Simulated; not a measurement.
# Calculated records

Cs3Bi: unfolded bands. The structure is cubic, space group Fm-3m (No. 225). Conventional cell: a = 9.393 Å, b = 9.393 Å, c = 9.393 Å, α = 90.00°, β = 90.00°, γ = 90.00°. Nearest to Bi lie 8 Cs at 4.07 Å. Nearest to Cs lie 8 Cs at 4.07 Å. Cs has 4 Bi at 4.07 Å and 4 Cs at 4.07 Å nearest. Farther neighbours are not listed. The calculation used DFT, r2SCAN, plane-wave PAW, default files, scalar-relativistic, with cutoff 500 eV, 6×6×6 k-mesh, Fermi-Dirac occupations, smearing width 0.02 eV, photon energies (21.2, 40.8, 1486.7, 5414.7, 8047.8) eV, gaussian fwhm 0.6 eV, lorentzian fwhm at zero 0.1 eV, sample temperature 77 K, light linear, analyser angle 30 deg from the beam (unpolarised) or the polarisation (linear), emission gaussian fwhm 0.8 eV, DOS k mesh 8×8×8, DOS method tetrahedron, spectral half width 0.1 eV, supercell matrix ([2, 1, 1], [1, 2, 1], [1, 1, 2]), paw in one of its runs. The least gap of the main run, on its meshes and path is 0.78 eV. The valence top among the solved points is 0.00 eV, weight 0.28 at (0.00, 0.00, 0.50) of the small cell's zone. The conduction bottom among the solved points is 0.78 eV, weight 0.90 at (0.00, 0.00, 0.00) of the small cell's zone, the weight of the stored levels near the edges (6 eV each way at most) held by levels of under half a state is 45 %, in 5.6 levels a point and the strongest listed peak within 13 eV of the zero, at 1486.7 eV is 9.9 eV binding, mostly Cs 5p. The strongest listed peak within 13 eV of the zero, at 21.2 eV is 9.9 eV binding, mostly Cs 5p. It took 2 runs, 25 s in all on 4 threads of Intel Xeon Platinum 8259CL at 2.50GHz (Skylake/Cascade Lake), shared host (the runs of this entry). In Cs3Bi, 25 % of the unfolded weight of the stored levels near the edges (6 eV each way at most) lies in levels of weight 0.8 or more, which follow one band of the small cell, and 45 % in levels under 0.5; close or degenerate levels can share a band's weight without a visible splitting, and the cell has a gap of 0.78 eV. At 21.2 eV the valence spectrum has its highest listed peak within 10.8 eV at 9.9 eV (Cs 5p). At 1486.7 eV the valence spectrum has its highest listed peaks within 13 eV at 9.9 eV (Cs 5p) and 11.0 eV (Cs 5p), and the deeper Bi 5d line at 21.4 eV is higher still (without the spin–orbit splitting that a measurement shows). Spin–orbit coupling is left out, which matters for the heavy atoms here. Semilocal Kohn–Sham gaps are too small.

```xyz
4
Lattice="0.0000 4.6966 4.6966 4.6966 0.0000 4.6966 4.6966 4.6966 0.0000" Properties=species:S:1:pos:R:3 pbc="T T T"
Bi    0.0000    0.0000    0.0000
Cs    4.6966    4.6966    4.6966
Cs    7.0449    7.0449    7.0449
Cs    2.3483    2.3483    2.3483
```

LiAg: unfolded bands. It takes space group I4_1/amd (No. 141, tetragonal). The conventional cell has a = 4.656 Å, b = 4.656 Å, c = 6.053 Å, α = 90.00°, β = 90.00°, γ = 90.00°. Nearest to Ag lie 4 Ag at 2.78 Å and 6 Li at 2.78 to 3.03 Å. Nearest to Li lie 6 Ag at 2.78 to 3.03 Å and 4 Li at 2.78 Å. Farther neighbours are not listed. The calculation used DFT, LDA, plane-wave PAW, default files, scalar-relativistic, with cutoff 420 eV, 10×10×10 k-mesh, Fermi-Dirac occupations, smearing width 0.05 eV, photon energies (21.2, 100, 1486.7, 2150, 8047.8) eV, gaussian fwhm 0.1 eV, lorentzian fwhm at zero 0.1 eV, lorentzian slope 0.08 eV per eV, sample temperature 20 K, light linear, analyser angle 54.7 deg from the beam (unpolarised) or the polarisation (linear), emission gaussian fwhm 0.5 eV, DOS k mesh 14×14×14, DOS method tetrahedron, spectral half width 0.15 eV, supercell matrix ([1, 0, -1], [1, 2, 1], [0, -1, 1]), paw. The least gap of the main run, on its meshes and path is under 0.05 eV or none and the weight of the stored levels near the edges (6 eV each way at most) held by levels of under half a state is 74 %, in 10.6 levels a point. The strongest listed peak within 13 eV of the zero, at 1486.7 eV is 5.1 eV binding, mostly Ag 4d. The strongest listed peak within 13 eV of the zero, at 21.2 eV is 5.1 eV binding, mostly Ag 4d. The Ag 4d centre of the filled part is -4.49 eV (9.9 states an atom). It took 1 run, 9 s in all on 4 threads of Intel Xeon Platinum 8259CL at 2.50GHz (Skylake/Cascade Lake), shared host (the runs of this entry). In LiAg, 12 % of the unfolded weight of the stored levels near the edges (6 eV each way at most) lies in levels of weight 0.8 or more, which follow one band of the small cell, and 74 % in levels under 0.5; close or degenerate levels can share a band's weight without a visible splitting, and the cell has no clear gap on its mesh. In the main run, from 1486.7 eV towards hard X-rays the Ag 5s share grows by 11 points, as its cross section falls more slowly with photon energy than those of the shells it gains on. Spin–orbit coupling is left out, which matters for the heavy atoms here.

Ba2WFeO6: unfolded bands. Symmetry: I4/mmm, No. 139, tetragonal system. Conventional cell: a = 5.923 Å, b = 5.923 Å, c = 8.127 Å, α = 90.00°, β = 90.00°, γ = 90.00°. Nearest to W lie 6 O at 1.96 to 1.97 Å. Ba has 12 O at 2.92 to 2.96 Å nearest. Fe has 6 O at 2.09 to 2.23 Å nearest. Nearest to O lie 1 W at 1.96 Å and 1 Fe at 2.23 Å and 4 Ba at 2.92 Å. Nearest to O lie 1 W at 1.97 Å and 1 Fe at 2.09 Å and 4 Ba at 2.96 Å. Farther neighbours and most contacts between anions are not listed. The calculation used DFT, r2SCAN+U, plane-wave PAW, default files, scalar-relativistic, with cutoff 500 eV, 8×8×8 k-mesh, Fermi-Dirac occupations, smearing width 0.05 eV, collinear spin, photon energies (21.2, 60, 900, 1486.7, 5414.7) eV, gaussian fwhm 0.6 eV, lorentzian fwhm at zero 0.2 eV, lorentzian slope 0.03 eV per eV, sample temperature 77 K, light linear, analyser angle 54.7 deg from the beam (unpolarised) or the polarisation (linear), emission gaussian fwhm 0.5 eV, DOS k mesh 10×10×10, DOS method tetrahedron, spectral half width 0.1 eV, supercell matrix ([0, 1, 1], [1, 0, 1], [1, 1, 0]), primitive lattice ([4.063408, 0.0, 0.0], [0.0, 4.187563, 0.0], [0.0, 0.0, 4.188398]) Å, paw, starting moments 0 0 0 3 0 0 0 0 0 0 μB. The least gap of the main run, on its meshes and path is 1.24 eV, the weight of the stored levels near the edges (6 eV each way at most) held by levels of under half a state is 20 %, in 11.7 levels a point and the strongest listed peak within 13 eV of the zero, at 1486.7 eV is 12.7 eV binding, mostly Ba 5p. The strongest listed peak within 13 eV of the zero, at 21.2 eV is 3.2 eV binding, mostly O 2p. The W 5d centre of the filled part is -8.32 eV (3.8 states an atom). It took 1 run, 6 min in all on 4 threads of Intel Xeon Platinum 8259CL at 2.50GHz (Skylake/Cascade Lake), shared host (the runs of this entry). In Ba2WFeO6, 37 % of the unfolded weight of the stored levels near the edges (6 eV each way at most) lies in levels of weight 0.8 or more, which follow one band of the small cell, and 20 % in levels under 0.5 (counting the strongest levels, 40 or so a point); close or degenerate levels can share a band's weight without a visible splitting, and the cell has a gap of 1.24 eV. At 21.2 eV the valence spectrum has its highest listed peaks within 10.8 eV at 3.2 eV (O 2p) and 5.8 eV (O 2p). In doubt: on Fe and Co compounds r2SCAN can change the orbital order between nearby geometries, unless the shell is half filled, which bears on forces and vibrations. The run is spin-polarised, with a total moment of 4.00 μB a cell (absolute 4.07). The program's warnings: stability check not made. The metal moments are parallel here, while many such compounds order antiferromagnetically, which changes gaps and band edges. Spin–orbit coupling is left out, which matters for the heavy atoms here. Semilocal Kohn–Sham gaps are too small.

```
W Ba Fe O
1.0
     0.00000    4.18756    4.18840
     4.06341    0.00000    4.18840
     4.06341    4.18756    0.00000
W Ba Fe O
1 2 1 6
Direct
  0.00000 0.00000 0.00000
  0.75000 0.75000 0.75000
  0.25000 0.25000 0.25000
  0.50000 0.50000 0.50000
  0.23395 0.76605 0.23395
  0.76605 0.23395 0.76605
  0.23390 0.23390 0.76610
  0.24226 0.75774 0.75774
  0.75774 0.24226 0.24226
  0.76610 0.76610 0.23390
```

[Logs are printed without paths, hosts, clocks, repeated set-up lines and the standing remarks that a program may print on its own settings, such as how far it seeks lower states.]

[Hosts, paths, dates, database ids (printed as entryN), source tags and the programs' standing remarks are cut or masked in the printed files.]

[Maps of the electrostatic potential energy from the program leave out the sawtooth potential of an applied field or a dipole correction, so their vacuum need not be flat; work functions include it.]
